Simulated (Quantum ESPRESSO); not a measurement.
# Magnetic state of FeO2 from several starts

A self-consistent run ends on one state, which hangs on the start. Several orders of FeO2 are started in Quantum ESPRESSO and their energies compared.

Program: Quantum ESPRESSO 7.5. Level of theory: PBE with U = 4.5 eV on Fe d (ortho-atomic projectors); plane waves with GBRV 1.5 PBE potentials, no spin-orbit coupling. Results are calculated unless marked as measured.

## (1) Set-up

It takes space group P4_2/mnm (No. 136, tetragonal). The conventional cell has a = 4.609 Å, b = 4.609 Å, c = 2.977 Å, α = 90.00°, β = 90.00°, γ = 90.00°. Nearest to Fe lie 6 O at 1.94 to 2.02 Å. Nearest to O lie 3 Fe at 1.94 to 2.02 Å. Farther neighbours and most contacts between anions are not listed.

The cell comes from Materials Project 2023-11-01, a database of computed structures, and need not be the stable phase.

## (2) Start 1: ferro ++

The signs are those of the starting moments on the seeded atoms, the atoms that are given a moment.

ASE passes magmoms on as starting_magnetization. pw.x reads values of 1 or more as Bohr magnetons; where all are smaller, it reads them as fractions of the valence charge.

Input file pw.py:

```python
from ase import Atoms
from ase.calculators.espresso import Espresso, EspressoProfile

atoms = Atoms(['Fe', 'Fe', 'O', 'O', 'O', 'O'],
    cell=[[4.609413, 0.0, 0.0],
         [0.0, 4.609413, 0.0],
         [0.0, 0.0, 2.977108]],
    scaled_positions=[[0.0, 0.0, 0.0],
         [0.5, 0.5, 0.5],
         [0.809456, 0.190544, 0.5],
         [0.309456, 0.309456, 0.0],
         [0.690544, 0.690544, 0.0],
         [0.190544, 0.809456, 0.5]],
    pbc=True,
    magmoms=[4.0, 4.0, 0.0, 0.0, 0.0, 0.0])
input_data = {
    'control': {'calculation': 'scf', 'prefix': 'pwscf', 'outdir': './tmp', 'disk_io': 'nowf'},
    'system': {'ecutwfc': 40.0, 'ecutrho': 280.0, 'nbnd': 42, 'occupations': 'smearing', 'smearing': 'fd', 'degauss': 0.00734986, 'nspin': 2},
    'electrons': {'conv_thr': 1.2e-08, 'electron_maxstep': 150, 'mixing_beta': 0.3},
}
atoms.calc = Espresso(
    profile=EspressoProfile(command='mpirun -n 2 pw.x -nk 2', pseudo_dir='pseudo'),
    pseudopotentials={'O': 'o_pbe_v1.2.uspp.F.UPF', 'Fe': 'fe_pbe_v1.5.uspp.F.UPF'},
    input_data=input_data,
    kpts=(8, 8, 8),
    koffset=(0, 0, 0),
    additional_cards=['HUBBARD {ortho-atomic}', 'U Fe-3d 4.5000'])
energy = atoms.get_potential_energy(force_consistent=True)
print(f'free energy: {energy:.6f} eV')
print('site moments (muB):', atoms.get_magnetic_moments().round(3))
```

Started as:

```sh
$ OMP_NUM_THREADS=1 python3 pw.py > pw.log
```

What it wrote:

```text
AssertionError: ((2, 0), 75)
(pw.x finished, but the reader of ASE stopped at the Hubbard occupations in its output; the numbers below come from pw.x itself.)

--- espresso.pwo ---
Program PWSCF v.7.5 starts

Warning: card &CELL ignored
Warning: card &FCP ignored
Warning: card &RISM ignored

     Message from routine setup:
     using ibrav=0 with symmetry is DISCOURAGED, use correct ibrav instead

     K-points division:     npool     =       2
     Subspace diagonalization in iterative solution of the eigenvalue problem:

     G-vector sticks info
     --------------------
     sticks:   dense  smooth     PW     G-vecs:    dense   smooth      PW
     Sum        1693     973    293                33673    14627    2585

     Using Slab Decomposition

     bravais-lattice index     =            0
     lattice parameter (alat)  =       8.7105  a.u.
     unit-cell volume          =     426.8570 (a.u.)^3
     number of atoms/cell      =            6
     number of atomic types    =            2
     number of electrons       =        56.00
     number of Kohn-Sham states=           42
     kinetic-energy cutoff     =      40.0000  Ry
     charge density cutoff     =     280.0000  Ry
     scf convergence threshold =      1.2E-08
     mixing beta               =       0.3000
     number of iterations used =            8  plain     mixing
     Exchange-correlation= SLA  PW   PBE  PBE
                           (   1   4   3   4   0   0   0)
     Hubbard projectors: ortho-atomic
     Hubbard parameters of DFT+U (Dudarev formulation) in eV:
     U(Fe-3d) =  4.5000

     Internal variables: lda_plus_u =T, lda_plus_u_kind = 0

     Internal variables: orbital_resolved =F, hub_pot_fix =F, apply_U = F

     celldm(1)=   8.710528  celldm(2)=   0.000000  celldm(3)=   0.000000
     celldm(4)=   0.000000  celldm(5)=   0.000000  celldm(6)=   0.000000

     crystal axes: (cart. coord. in units of alat)
               a(1) = (   1.000000   0.000000   0.000000 )
               a(2) = (   0.000000   1.000000   0.000000 )
               a(3) = (   0.000000   0.000000   0.645876 )

     reciprocal axes: (cart. coord. in units 2 pi/alat)
               b(1) = (  1.000000  0.000000  0.000000 )
               b(2) = (  0.000000  1.000000  0.000000 )
               b(3) = (  0.000000  0.000000  1.548285 )

     PseudoPot. # 1 for Fe read from file:
     fe_pbe_v1.5.uspp.F.UPF
     Pseudo is Ultrasoft + core correction, Zval = 16.0
     Generated by new atomic code, or converted to UPF format
     Using radial grid of  861 points,  6 beta functions with:
                l(1) =   0
                l(2) =   0
                l(3) =   1
                l(4) =   1
                l(5) =   2
                l(6) =   2
     Q(r) pseudized with  8 coefficients,  rinner =    1.000   1.000   1.000
                                                       1.000   1.000

     PseudoPot. # 2 for O  read from file:
     o_pbe_v1.2.uspp.F.UPF
     Pseudo is Ultrasoft + core correction, Zval =  6.0
     Generated by new atomic code, or converted to UPF format
     Using radial grid of  737 points,  5 beta functions with:
                l(1) =   0
                l(2) =   0
                l(3) =   1
                l(4) =   1
                l(5) =   2
     Q(r) pseudized with  8 coefficients,  rinner =    0.900   0.900   0.900
                                                       0.900   0.900

     atomic species   valence    mass     pseudopotential
     Fe               16.00    55.84500     Fe( 1.00)
     O                 6.00    15.99900     O ( 1.00)

     Starting magnetic structure
     atomic species   magnetization
     Fe              0.250
     O               0.000

     16 Sym. Ops., with inversion, found ( 8 have fractional translation)

   Cartesian axes

     site n.     atom                  positions (alat units)
         1        Fe     tau(   1) = (   0.0000000   0.0000000   0.0000000  )
         2        Fe     tau(   2) = (   0.5000000   0.5000000   0.3229379  )
         3        O      tau(   3) = (   0.8094560   0.1905440   0.3229379  )
         4        O      tau(   4) = (   0.3094560   0.3094560   0.0000000  )
         5        O      tau(   5) = (   0.6905440   0.6905440   0.0000000  )
         6        O      tau(   6) = (   0.1905440   0.8094560   0.3229379  )

     number of k points=    75  Fermi-Dirac smearing, width (Ry)=  0.0073
                       cart. coord. in units 2pi/alat
        k(    1) = (   0.0000000   0.0000000   0.0000000), wk =   0.0019531
        k(    2) = (   0.0000000   0.0000000   0.1935357), wk =   0.0039062
        k(    3) = (   0.0000000   0.0000000   0.3870714), wk =   0.0039062
        k(    4) = (   0.0000000   0.0000000   0.5806070), wk =   0.0039062
        k(    5) = (   0.0000000   0.0000000  -0.7741427), wk =   0.0019531
        [... 70 further k-points ...]

     Dense  grid:    33673 G-vectors     FFT dimensions: (  48,  48,  30)

     Smooth grid:    14627 G-vectors     FFT dimensions: (  36,  36,  24)

     Check: negative core charge=   -0.000035
     Generating pointlists ...
     new r_m :   0.1735 (alat units)  1.5112 (a.u.) for type    1
     new r_m :   0.1735 (alat units)  1.5112 (a.u.) for type    2

     Initial potential from superposition of free atoms

     starting charge      54.0000, renormalised to      56.0000

     STARTING HUBBARD OCCUPATIONS:

     =================== HUBBARD OCCUPATIONS ===================
     ------------------------ ATOM    1 ------------------------
     Tr[ns(  1)] (up, down, total) =   5.00000  0.00000  5.00000
     Atomic magnetic moment for atom   1 =   5.00000
     [... lines left out ...]
     ------------------------ ATOM    2 ------------------------
     Tr[ns(  2)] (up, down, total) =   5.00000  0.00000  5.00000
     Atomic magnetic moment for atom   2 =   5.00000
     [... lines left out ...]
     Number of occupied Hubbard levels =   10.0000

     Atomic wfc used for Hubbard projectors are orthogonalized

     Starting wfcs are   42 randomized atomic wfcs

     Self-consistent Calculation

     iteration #  1     ecut=    40.00 Ry     beta= 0.30
     Davidson diagonalization with overlap
     ethr =  1.00E-02,  avg # of iterations =  5.1

     =================== HUBBARD OCCUPATIONS ===================
     ------------------------ ATOM    1 ------------------------
     Tr[ns(  1)] (up, down, total) =   4.43486  0.30942  4.74427
     Atomic magnetic moment for atom   1 =   4.12544
     [... lines left out ...]
     ------------------------ ATOM    2 ------------------------
     Tr[ns(  2)] (up, down, total) =   4.43486  0.30942  4.74427
     Atomic magnetic moment for atom   2 =   4.12544
     [... lines left out ...]
     Number of occupied Hubbard levels =    9.4885

     total energy              =    -628.62076891 Ry
     estimated scf accuracy    <       3.10698375 Ry

     total magnetization       =     8.00 Bohr mag/cell
     absolute magnetization    =     8.68 Bohr mag/cell

     iteration #  2     ecut=    40.00 Ry     beta= 0.30
     Davidson diagonalization with overlap
     ethr =  5.55E-03,  avg # of iterations =  1.8

     total energy              =    -629.02306350 Ry
     estimated scf accuracy    <       2.23210794 Ry

     total magnetization       =     7.02 Bohr mag/cell
     absolute magnetization    =     7.14 Bohr mag/cell

     iteration #  3     ecut=    40.00 Ry     beta= 0.30
     Davidson diagonalization with overlap
     ethr =  3.99E-03,  avg # of iterations =  1.3

     total energy              =    -629.37583969 Ry
     estimated scf accuracy    <       0.26318519 Ry

     total magnetization       =     8.00 Bohr mag/cell
     absolute magnetization    =     8.57 Bohr mag/cell

     [... further iterations left out ...]

     iteration #  9     ecut=    40.00 Ry     beta= 0.30
     Davidson diagonalization with overlap
     ethr =  1.01E-07,  avg # of iterations =  1.0

     total energy              =    -629.43603976 Ry
     estimated scf accuracy    <       0.00000854 Ry

     total magnetization       =     8.05 Bohr mag/cell
     absolute magnetization    =     8.49 Bohr mag/cell

     iteration # 10     ecut=    40.00 Ry     beta= 0.30
     Davidson diagonalization with overlap
     ethr =  1.53E-08,  avg # of iterations =  1.5

     total energy              =    -629.43604118 Ry
     estimated scf accuracy    <       0.00000029 Ry

     total magnetization       =     8.05 Bohr mag/cell
     absolute magnetization    =     8.49 Bohr mag/cell

     iteration # 11     ecut=    40.00 Ry     beta= 0.30
     Davidson diagonalization with overlap
     ethr =  5.18E-10,  avg # of iterations =  1.9

     total energy              =    -629.43604139 Ry
     estimated scf accuracy    <       0.00000003 Ry

     total magnetization       =     8.05 Bohr mag/cell
     absolute magnetization    =     8.49 Bohr mag/cell

     iteration # 12     ecut=    40.00 Ry     beta= 0.30
     Davidson diagonalization with overlap
     ethr =  4.74E-11,  avg # of iterations =  1.9

     Magnetic moment per site  (integrated on atomic sphere of radius R)
     atom   1 (R=0.173)  charge= 12.8112  magn=  3.6205
     atom   2 (R=0.173)  charge= 12.8112  magn=  3.6205
     atom   3 (R=0.173)  charge=  5.2958  magn=  0.0200
     atom   4 (R=0.173)  charge=  5.2958  magn=  0.0200
     atom   5 (R=0.173)  charge=  5.2958  magn=  0.0200
     atom   6 (R=0.173)  charge=  5.2958  magn=  0.0200

     End of self-consistent calculation

     =================== HUBBARD OCCUPATIONS ===================
     ------------------------ ATOM    1 ------------------------
     Tr[ns(  1)] (up, down, total) =   4.79518  0.86970  5.66487
     Atomic magnetic moment for atom   1 =   3.92548
     [... lines left out ...]
     ------------------------ ATOM    2 ------------------------
     Tr[ns(  2)] (up, down, total) =   4.79518  0.86970  5.66487
     Atomic magnetic moment for atom   2 =   3.92548
     [... lines left out ...]
     Number of occupied Hubbard levels =   11.3297

     Number of k-points >= 100: set verbosity='high' to print the bands.

     the Fermi energy is     8.3853 ev

!    total energy              =    -629.43604153 Ry
     estimated scf accuracy    <          6.4E-09 Ry
     smearing contrib. (-TS)   =      -0.00396767 Ry
     internal energy E=F+TS    =    -629.43207386 Ry

     The total energy is F=E-TS. E is the sum of the following terms:
     one-electron contribution =    -368.60873105 Ry
     hartree contribution      =     208.05710894 Ry
     xc contribution           =     -87.21703776 Ry
     ewald contribution        =    -381.94862358 Ry
     Hubbard energy            =       0.28520960 Ry

     total magnetization       =     8.05 Bohr mag/cell
     absolute magnetization    =     8.49 Bohr mag/cell

     convergence has been achieved in  12 iterations

=------------------------------------------------------------------------------=
   JOB DONE.
=------------------------------------------------------------------------------=
```

Run time: 1.8 min. Hardware: 2 MPI ranks of Arm Neoverse V1, shared host; peak memory 0.56 GiB.

Spin moment in the atom's sphere by atom:

```tsv
atom	spin moment in the atom's sphere (μB)
Fe1	3.62
Fe2	3.62
O3	0.02
O4	0.02
O5	0.02
O6	0.02
```

This step gave:

```
smearing term TS       : 0.05398 eV
magnetization          : 8.049 μB
absolute magnetization : 8.494 μB
final state            : ferromagnetic
```

(Part 1 of 2 ends here.)

[Logs and program files are shortened in this print: banners, set-up blocks, solver, clock and traceback lines can be left out without a mark of their own.]

[Logs are printed without paths, hosts, clocks, repeated set-up lines and the standing remarks that a program may print on its own settings, such as how far it seeks lower states.]

[Hosts, paths, dates, database ids (printed as entryN), source tags and the programs' standing remarks are cut or masked in the printed files.]

[Where a cell is said to come from a database of computed structures, the database is the Materials Project.]
